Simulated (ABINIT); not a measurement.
# LiBr (Fm-3m): a self-consistent loop beyond G0W0, cycle by cycle, part 2 of 3

How far does self-consistency move the gap of LiBr (Fm-3m)?

ABINIT 10.8.3; PBE and many-body steps on it, plane waves. Known limits of the many-body steps: not at the basis limit; no spin-orbit coupling; coarse k mesh.

So far. Step 4 (G0W0): The gap on the mesh goes from 4.94 eV to 6.87 eV, a correction of +1.93 eV. Step 5 (QSGW, cycle 1): Against G0W0 in ABINIT (4×4×4 mesh, 36 bands, screening to 108.8 eV, Godby-Needs plasmon pole), the gap moves by +0.417 eV.

### 6. Screening, 4×4×4 mesh, 36 bands, screening to 108.8 eV

This step: RPA screening on PBE, plane waves, norm-conserving pseudopotentials.

run.abi

```
acell 3*1.0 Angstrom
rprim 
  0.000000000000 2.750650000000 2.750650000000
  2.750650000000 0.000000000000 2.750650000000
  2.750650000000 2.750650000000 0.000000000000
ntypat 2
znucl 3 35
natom 2
typat 1 2
xred 
  0.000000000000 0.000000000000 0.000000000000
  0.500000000000 0.500000000000 0.500000000000
pp_dirpath "pseudos"
pseudos "Li.upf, Br.upf"
ecut 33
ngkpt 4 4 4
nshiftk 1
shiftk 0 0 0
kptopt 1
chksymbreak 0
istwfk *1
occopt 1
irdwfk 1
optdriver 3
nband 36
ecuteps 4
inclvkb 2
awtr 1
symchi 1
gwcalctyp 28
mbpt_sciss 2.583 eV
nqptdm 1
qptdm 
  0 0 0
indata_prefix "in"
outdata_prefix "out"
tmpdata_prefix "tmp"
```

On the command line:

```console
OMP_NUM_THREADS=1 mpirun -n 4 abinit run.abi > log
```

What it wrote:

```text
.Version 10.8.3 of ABINIT. v10.8.2 released Aug 2026.

 Symmetries : space group Fm -3 m (#225); Bravais cF (face-center cubic)
[... echo of the input left out ...]
== DATASET  1 ==================================================================
-   mpi_nproc: 4, omp_nthreads: 1 (-1 if OMP is not activated)

--- !DatasetInfo
iteration_state: {dtset: 1, }
dimensions: {natom: 2, nkpt: 8, mband: 36, nsppol: 1, nspinor: 1, nspden: 1, mpw: 2637, }
cutoff_energies: {ecut:  33.0, pawecutdg:  -1.0, }
electrons: {nelect:   1.00000000E+01, charge:   0.00000000E+00, occopt:   1.00000000E+00, tsmear:   1.00000000E-02, }

 SCREENING: Calculation of the susceptibility and dielectric matrices

 Based on a program developped by R.W. Godby, V. Olevano, G. Onida, and L. Reining.
 Incorporated in ABINIT by V. Olevano, G.-M. Rignanese, and M. Torrent.
.Using double precision arithmetic ; gwpc =  8

[... cell and pseudopotentials left out ...]
--------------------------------------------------------------------------------

 ==== K-mesh for the wavefunctions ====
 Number of points in the irreducible wedge :     8
[... list of points left out ...]
 Together with 48 symmetry operations and time-reversal symmetry
 yields    64 points in the full Brillouin Zone.

 ==== Q-mesh for the screening function ====
 Number of points in the irreducible wedge :     8
[... list of points left out ...]
 Together with 48 symmetry operations and time-reversal symmetry
 yields    64 points in the full Brillouin Zone.

 setmesh: FFT mesh size selected  =    25x   25x   25
          total number of points  =        15625

 vcoul_init : cutoff-mode = AUXILIARY_FUNCTION
 q-points for optical limit:   1
     1)      0.000010    0.000020    0.000030

 Dielectric matrix will be calculated only for some
 selected q points provided by the user through the input variables
 nqptdm and qptdm

- screening: taking advantage of time-reversal symmetry
- Maximum band index for partially occupied states nbvw = 5
- Remaining bands to be divided among processors   nbcw = 31
- Number of bands treated by each node ~7

 rdqps: reading QP wavefunctions of the previous step
        looking for file in_QPS
 file not found, 1st iteration initialized with KS eigenelements

 screening : performing a first self-consistency
 update of the energies in W by a scissor operator
 applying a scissor operator of [eV] :   2.583

 Number of electrons calculated from density =   10.0000; Expected =   10.0000
 average of density, n =  0.035601
 r_s =    1.8857
 omega_plasma =   18.2008 [eV]

 calculating chi0 at frequencies [eV] :
  1    0.000000E+00    0.000000E+00
  2    0.000000E+00    1.820075E+01

--------------------------------------------------------------------------------
  q-point number  1        q = ( 0.000000, 0.000000, 0.000000) [r.l.u.]
--------------------------------------------------------------------------------
[... chi0 elements left out ...]
 For q-point:  0.000010 0.000020 0.000030
  dielectric constant =   2.8229
  dielectric constant without local fields =   3.2437

  Average fulfillment of the sum rule on Im[epsilon] for q-point    1 :     69.15  [%]
[... wings left out ...]
== END DATASET(S) ==============================================================
================================================================================

 -outvars: echo values of variables after computation  --------
           etotal      0.0000000000E+00
            nband          36
             nkpt           8
          spgroup         225
 [... the other variables as echoed above ...]

 Calculation completed.
```

The job ended after 2.1 s (4 MPI ranks of Intel Xeon Platinum 8488C (Sapphire Rapids), shared host; peak memory 0.12 GiB; 7.6 s of CPU time).

Numbers from this step:

```
ε∞ with local fields, on this mesh, along the program's q direction : 2.823
the same without local fields                                       : 3.244
plasma frequency                                                    : 18.20 eV
plane waves in the screening matrix                                 : 113
```

This screening uses the functional's bands under a rigid shift, the mean opening of the cycle before.

### 7. Screening, 4×4×4 mesh, 36 bands, screening to 108.8 eV

This step: RPA screening on PBE from quasiparticle energies and orbitals, plane waves, norm-conserving pseudopotentials.

Changes to run.abi since step 6:

```diff
@@ -29,7 +29,13 @@
 symchi 1
+irdqps 1
 gwcalctyp 28
-mbpt_sciss 2.583 eV
-nqptdm 1
+nqptdm 7
 qptdm 
-  0 0 0
+  0.2500000000 0.0000000000 0.0000000000
+  0.5000000000 0.0000000000 0.0000000000
+  0.2500000000 0.2500000000 0.0000000000
+  0.5000000000 0.2500000000 0.0000000000
+  -0.2500000000 0.2500000000 0.0000000000
+  0.5000000000 0.5000000000 0.0000000000
+  -0.2500000000 0.5000000000 0.2500000000
 indata_prefix "in"
```

mrgscr.stdin

```
2
merged
q0_SCR
out_SCR
1
```

On the command line:

```console
OMP_NUM_THREADS=1 mpirun -n 4 abinit run.abi > log; mrgscr < mrgscr.stdin
```

What it wrote:

```text
.Version 10.8.3 of ABINIT. v10.8.2 released Aug 2026.

 Symmetries : space group Fm -3 m (#225); Bravais cF (face-center cubic)
[... echo of the input left out ...]
== DATASET  1 ==================================================================
-   mpi_nproc: 4, omp_nthreads: 1 (-1 if OMP is not activated)

--- !DatasetInfo
iteration_state: {dtset: 1, }
dimensions: {natom: 2, nkpt: 8, mband: 36, nsppol: 1, nspinor: 1, nspden: 1, mpw: 2637, }
cutoff_energies: {ecut:  33.0, pawecutdg:  -1.0, }
[...]
q-point number  1        q = ( 0.250000, 0.000000, 0.000000) [r.l.u.]
--------------------------------------------------------------------------------
[... chi0 elements left out ...]
  Average fulfillment of the sum rule on Im[epsilon] for q-point    2 :     99.16  [%]

--------------------------------------------------------------------------------
  q-point number  2        q = ( 0.500000, 0.000000, 0.000000) [r.l.u.]
--------------------------------------------------------------------------------
[... chi0 elements left out ...]
  Average fulfillment of the sum rule on Im[epsilon] for q-point    3 :     86.77  [%]

 [... 5 further q-points ...]
```

Wall time 3 s (4 MPI ranks); peak memory 0.11 GiB.

This step gave:

- plasma frequency: 18.20 eV
- plane waves in the screening matrix: 113

This screening reads the quasiparticle levels of the cycle before.

### 8. QSGW, cycle 2

The corrected levels of the last cycle go back in.

This step: QSGW on PBE, plane waves, norm-conserving pseudopotentials.

Changes to run.abi since step 7:

```diff
@@ -23,12 +23,10 @@
 irdwfk 1
-optdriver 3
+optdriver 4
 nband 36
-ecuteps 4
-inclvkb 2
-awtr 1
-symchi 1
-irdqps 1
 gwcalctyp 28
-nqptdm 7
-qptdm 
+ecutsigx 33
+symsigma 0
+nkptgw 8
+kptgw 
+  0.0000000000 0.0000000000 0.0000000000
   0.2500000000 0.0000000000 0.0000000000
@@ -40,2 +38,16 @@
   -0.2500000000 0.5000000000 0.2500000000
+bdgw 
+  1 15
+  1 15
+  1 15
+  1 15
+  1 15
+  1 15
+  1 15
+  1 15
+ecuteps 4
+irdscr 1
+ppmodel 1
+irdqps 1
+rhoqpmix 0.3
 indata_prefix "in"
```

On the command line:

```console
OMP_NUM_THREADS=1 mpirun -n 4 abinit run.abi > log
```

What it wrote:

```text
.Version 10.8.3 of ABINIT. v10.8.2 released Aug 2026.

 Symmetries : space group Fm -3 m (#225); Bravais cF (face-center cubic)
[... echo of the input left out ...]
== DATASET  1 ==================================================================
-   mpi_nproc: 4, omp_nthreads: 1 (-1 if OMP is not activated)

--- !DatasetInfo
iteration_state: {dtset: 1, }
dimensions: {natom: 2, nkpt: 8, mband: 36, nsppol: 1, nspinor: 1, nspden: 1, mpw: 2637, }
cutoff_energies: {ecut:  33.0, pawecutdg:  -1.0, }
[...]
.  kptgw no:  3; Maximum DeltaE = (  -1.643   0.041) for band index:  2
[...]
.  kptgw no:  7; Maximum DeltaE = (  -1.662  -0.020) for band index:  2
.  kptgw no:  8; Maximum DeltaE = (  -1.539  -0.033) for band index:  2

== END DATASET(S) ==============================================================
================================================================================

 -outvars: echo values of variables after computation  --------
           etotal      0.0000000000E+00
            nband          36
             nkpt           8
          spgroup         225
 [... the other variables as echoed above ...]

 Calculation completed.
```

It took 33 s on 4 MPI ranks; peak memory 1 GiB; 2.2 min of CPU time.

This step gave:

* quasiparticle gap on the mesh: 7.564 eV
* gap of the density functional on the mesh: 4.938 eV
* k of the valence top: 0, 0, 0
* k of the conduction bottom: 0, 0, 0
* least direct quasiparticle gap on the computed points: 7.564 eV

Against the cycle before, the gap moves by +0.279 eV.

### 9. Screening, 4×4×4 mesh, 36 bands, screening to 108.8 eV

This step: RPA screening on PBE, plane waves, norm-conserving pseudopotentials.

run.abi

```
acell 3*1.0 Angstrom
rprim 
  0.000000000000 2.750650000000 2.750650000000
  2.750650000000 0.000000000000 2.750650000000
  2.750650000000 2.750650000000 0.000000000000
ntypat 2
znucl 3 35
natom 2
typat 1 2
xred 
  0.000000000000 0.000000000000 0.000000000000
  0.500000000000 0.500000000000 0.500000000000
pp_dirpath "pseudos"
pseudos "Li.upf, Br.upf"
ecut 33
ngkpt 4 4 4
nshiftk 1
shiftk 0 0 0
kptopt 1
chksymbreak 0
istwfk *1
occopt 1
irdwfk 1
optdriver 3
nband 36
ecuteps 4
inclvkb 2
awtr 1
symchi 1
gwcalctyp 28
mbpt_sciss 2.861 eV
nqptdm 1
qptdm 
  0 0 0
indata_prefix "in"
outdata_prefix "out"
tmpdata_prefix "tmp"
```

What it wrote:

```text
.Version 10.8.3 of ABINIT. v10.8.2 released Aug 2026.

 Symmetries : space group Fm -3 m (#225); Bravais cF (face-center cubic)
[... echo of the input left out ...]
== DATASET  1 ==================================================================
-   mpi_nproc: 4, omp_nthreads: 1 (-1 if OMP is not activated)

--- !DatasetInfo
iteration_state: {dtset: 1, }
dimensions: {natom: 2, nkpt: 8, mband: 36, nsppol: 1, nspinor: 1, nspden: 1, mpw: 2637, }
cutoff_energies: {ecut:  33.0, pawecutdg:  -1.0, }
[...]
[... chi0 elements left out ...]
 For q-point:  0.000010 0.000020 0.000030
  dielectric constant =   2.7820
  dielectric constant without local fields =   3.1884

  Average fulfillment of the sum rule on Im[epsilon] for q-point    1 :     69.81  [%]
[... wings left out ...]
== END DATASET(S) ==============================================================
================================================================================

 -outvars: echo values of variables after computation  --------
           etotal      0.0000000000E+00
            nband          36
             nkpt           8
          spgroup         225
 [... the other variables as echoed above ...]

 Calculation completed.
```

Wall time 2.1 s (4 MPI ranks); peak memory 0.12 GiB.

Numbers from this step:

```
ε∞ with local fields, on this mesh, along the program's q direction : 2.782
the same without local fields                                       : 3.188
plasma frequency                                                    : 18.20 eV
plane waves in the screening matrix                                 : 113
```

This screening uses the functional's bands under a rigid shift, the mean opening of the cycle before.

### 10. Screening, 4×4×4 mesh, 36 bands, screening to 108.8 eV

This step: RPA screening on PBE from quasiparticle energies and orbitals, plane waves, norm-conserving pseudopotentials.

Changes to run.abi since step 9:

```diff
@@ -29,7 +29,13 @@
 symchi 1
+irdqps 1
 gwcalctyp 28
-mbpt_sciss 2.861 eV
-nqptdm 1
+nqptdm 7
 qptdm 
-  0 0 0
+  0.2500000000 0.0000000000 0.0000000000
+  0.5000000000 0.0000000000 0.0000000000
+  0.2500000000 0.2500000000 0.0000000000
+  0.5000000000 0.2500000000 0.0000000000
+  -0.2500000000 0.2500000000 0.0000000000
+  0.5000000000 0.5000000000 0.0000000000
+  -0.2500000000 0.5000000000 0.2500000000
 indata_prefix "in"
```

mrgscr.stdin is that of step 7.

On the command line:

```console
OMP_NUM_THREADS=1 mpirun -n 4 abinit run.abi > log; mrgscr < mrgscr.stdin
```

What it wrote:

```text
.Version 10.8.3 of ABINIT. v10.8.2 released Aug 2026.

 Symmetries : space group Fm -3 m (#225); Bravais cF (face-center cubic)
[... echo of the input left out ...]
== DATASET  1 ==================================================================
-   mpi_nproc: 4, omp_nthreads: 1 (-1 if OMP is not activated)

--- !DatasetInfo
iteration_state: {dtset: 1, }
dimensions: {natom: 2, nkpt: 8, mband: 36, nsppol: 1, nspinor: 1, nspden: 1, mpw: 2637, }
cutoff_energies: {ecut:  33.0, pawecutdg:  -1.0, }
[...]
q-point number  1        q = ( 0.250000, 0.000000, 0.000000) [r.l.u.]
--------------------------------------------------------------------------------
[... chi0 elements left out ...]
  Average fulfillment of the sum rule on Im[epsilon] for q-point    2 :    100.55  [%]

--------------------------------------------------------------------------------
  q-point number  2        q = ( 0.500000, 0.000000, 0.000000) [r.l.u.]
--------------------------------------------------------------------------------
[... chi0 elements left out ...]
  Average fulfillment of the sum rule on Im[epsilon] for q-point    3 :     88.16  [%]

 [... 5 further q-points ...]
```

Run time: 3 s. Hardware: 4 MPI ranks; peak memory 0.11 GiB.

Numbers from this step:

```
plasma frequency                    : 18.20 eV
plane waves in the screening matrix : 113
```

This screening reads the quasiparticle levels of the cycle before.

### 11. QSGW, cycle 3

This step: QSGW on PBE, plane waves, norm-conserving pseudopotentials.

Changes to run.abi since step 10:

```diff
@@ -23,12 +23,10 @@
 irdwfk 1
-optdriver 3
+optdriver 4
 nband 36
-ecuteps 4
-inclvkb 2
-awtr 1
-symchi 1
-irdqps 1
 gwcalctyp 28
-nqptdm 7
-qptdm 
+ecutsigx 33
+symsigma 0
+nkptgw 8
+kptgw 
+  0.0000000000 0.0000000000 0.0000000000
   0.2500000000 0.0000000000 0.0000000000
@@ -40,2 +38,16 @@
   -0.2500000000 0.5000000000 0.2500000000
+bdgw 
+  1 15
+  1 15
+  1 15
+  1 15
+  1 15
+  1 15
+  1 15
+  1 15
+ecuteps 4
+irdscr 1
+ppmodel 1
+irdqps 1
+rhoqpmix 0.3
 indata_prefix "in"
```

On the command line:

```console
OMP_NUM_THREADS=1 mpirun -n 4 abinit run.abi > log
```

What it wrote:

```text
.Version 10.8.3 of ABINIT. v10.8.2 released Aug 2026.

 Symmetries : space group Fm -3 m (#225); Bravais cF (face-center cubic)
[... echo of the input left out ...]
== DATASET  1 ==================================================================
-   mpi_nproc: 4, omp_nthreads: 1 (-1 if OMP is not activated)

--- !DatasetInfo
iteration_state: {dtset: 1, }
dimensions: {natom: 2, nkpt: 8, mband: 36, nsppol: 1, nspinor: 1, nspden: 1, mpw: 2637, }
cutoff_energies: {ecut:  33.0, pawecutdg:  -1.0, }
[...]
.  kptgw no:  3; Maximum DeltaE = (  -0.119  -0.000) for band index:  5
[...]
.  kptgw no:  7; Maximum DeltaE = (   0.190   0.011) for band index:  2
.  kptgw no:  8; Maximum DeltaE = (   0.148   0.042) for band index:  2

== END DATASET(S) ==============================================================
================================================================================

 -outvars: echo values of variables after computation  --------
           etotal      0.0000000000E+00
            nband          36
             nkpt           8
          spgroup         225
 [... the other variables as echoed above ...]

 Calculation completed.
```

It took 33 s on 4 MPI ranks; peak memory 1 GiB; 2.2 min of CPU time.

This step gave:

* quasiparticle gap on the mesh: 7.725 eV
* gap of the density functional on the mesh: 4.938 eV
* k of the valence top: 0, 0, 0
* k of the conduction bottom: 0, 0, 0
* least direct quasiparticle gap on the computed points: 7.725 eV

Against the cycle before, the gap moves by +0.161 eV.

### 12. Screening, 4×4×4 mesh, 36 bands, screening to 108.8 eV

This step: RPA screening on PBE, plane waves, norm-conserving pseudopotentials.

run.abi

```
acell 3*1.0 Angstrom
rprim 
  0.000000000000 2.750650000000 2.750650000000
  2.750650000000 0.000000000000 2.750650000000
  2.750650000000 2.750650000000 0.000000000000
ntypat 2
znucl 3 35
natom 2
typat 1 2
xred 
  0.000000000000 0.000000000000 0.000000000000
  0.500000000000 0.500000000000 0.500000000000
pp_dirpath "pseudos"
pseudos "Li.upf, Br.upf"
ecut 33
ngkpt 4 4 4
nshiftk 1
shiftk 0 0 0
kptopt 1
chksymbreak 0
istwfk *1
occopt 1
irdwfk 1
optdriver 3
nband 36
ecuteps 4
inclvkb 2
awtr 1
symchi 1
gwcalctyp 28
mbpt_sciss 3.020 eV
nqptdm 1
qptdm 
  0 0 0
indata_prefix "in"
outdata_prefix "out"
tmpdata_prefix "tmp"
```

What it wrote:

```text
.Version 10.8.3 of ABINIT. v10.8.2 released Aug 2026.

 Symmetries : space group Fm -3 m (#225); Bravais cF (face-center cubic)
[... echo of the input left out ...]
== DATASET  1 ==================================================================
-   mpi_nproc: 4, omp_nthreads: 1 (-1 if OMP is not activated)

--- !DatasetInfo
iteration_state: {dtset: 1, }
dimensions: {natom: 2, nkpt: 8, mband: 36, nsppol: 1, nspinor: 1, nspden: 1, mpw: 2637, }
cutoff_energies: {ecut:  33.0, pawecutdg:  -1.0, }
[...]
[... chi0 elements left out ...]
 For q-point:  0.000010 0.000020 0.000030
  dielectric constant =   2.7595
  dielectric constant without local fields =   3.1580

  Average fulfillment of the sum rule on Im[epsilon] for q-point    1 :     70.19  [%]
[... wings left out ...]
== END DATASET(S) ==============================================================
================================================================================

 -outvars: echo values of variables after computation  --------
           etotal      0.0000000000E+00
            nband          36
             nkpt           8
          spgroup         225
 [... the other variables as echoed above ...]

 Calculation completed.
```

It took 2 s on 4 MPI ranks; peak memory 0.12 GiB.

This step gave:

- ε∞ with local fields, on this mesh, along the program's q direction: 2.760
- the same without local fields: 3.158
- plasma frequency: 18.20 eV
- plane waves in the screening matrix: 113

This screening uses the functional's bands under a rigid shift, the mean opening of the cycle before.

### 13. Screening, 4×4×4 mesh, 36 bands, screening to 108.8 eV

This step: RPA screening on PBE from quasiparticle energies and orbitals, plane waves, norm-conserving pseudopotentials.

Changes to run.abi since step 12:

```diff
@@ -29,7 +29,13 @@
 symchi 1
+irdqps 1
 gwcalctyp 28
-mbpt_sciss 3.020 eV
-nqptdm 1
+nqptdm 7
 qptdm 
-  0 0 0
+  0.2500000000 0.0000000000 0.0000000000
+  0.5000000000 0.0000000000 0.0000000000
+  0.2500000000 0.2500000000 0.0000000000
+  0.5000000000 0.2500000000 0.0000000000
+  -0.2500000000 0.2500000000 0.0000000000
+  0.5000000000 0.5000000000 0.0000000000
+  -0.2500000000 0.5000000000 0.2500000000
 indata_prefix "in"
```

mrgscr.stdin is that of step 10.

On the command line:

```console
OMP_NUM_THREADS=1 mpirun -n 4 abinit run.abi > log; mrgscr < mrgscr.stdin
```

What it wrote:

```text
.Version 10.8.3 of ABINIT. v10.8.2 released Aug 2026.

 Symmetries : space group Fm -3 m (#225); Bravais cF (face-center cubic)
[... echo of the input left out ...]
== DATASET  1 ==================================================================
-   mpi_nproc: 4, omp_nthreads: 1 (-1 if OMP is not activated)

--- !DatasetInfo
iteration_state: {dtset: 1, }
dimensions: {natom: 2, nkpt: 8, mband: 36, nsppol: 1, nspinor: 1, nspden: 1, mpw: 2637, }
cutoff_energies: {ecut:  33.0, pawecutdg:  -1.0, }
[...]
q-point number  1        q = ( 0.250000, 0.000000, 0.000000) [r.l.u.]
--------------------------------------------------------------------------------
[... chi0 elements left out ...]
  Average fulfillment of the sum rule on Im[epsilon] for q-point    2 :    100.87  [%]

--------------------------------------------------------------------------------
  q-point number  2        q = ( 0.500000, 0.000000, 0.000000) [r.l.u.]
--------------------------------------------------------------------------------
[... chi0 elements left out ...]
  Average fulfillment of the sum rule on Im[epsilon] for q-point    3 :     88.32  [%]

 [... 5 further q-points ...]
```

Run time: 3 s. Hardware: 4 MPI ranks; peak memory 0.26 GiB; 11 s of CPU time.

Numbers from this step:

- plasma frequency: 18.20 eV
- plane waves in the screening matrix: 113

This screening reads the quasiparticle levels of the cycle before.

(Part 2 of 3 ends here.)

[Paths, hosts, dates, memory and timing lines, banners, echoed tables and standing remarks are left out of the program output.]

[Logs are printed without paths, hosts, clocks, repeated set-up lines and the standing remarks that a program may print on its own settings, such as how far it seeks lower states.]

[Runs of the session that timed out or met a known fault of the program may be left out.]

[Hosts, paths, dates, database ids (printed as entryN), source tags and the programs' standing remarks are cut or masked in the printed files.]

[G0W0 gaps are taken among the corrected bands and points alone; a level outside them can change the order at an edge.]

[Where the unnamed code stands beside ABINIT at settings called matched, ABINIT's density can come from a denser mesh and the files from another edition; pairs whose starting gaps differed by over 0.03 eV were left out, so agreement reads better than it is.]
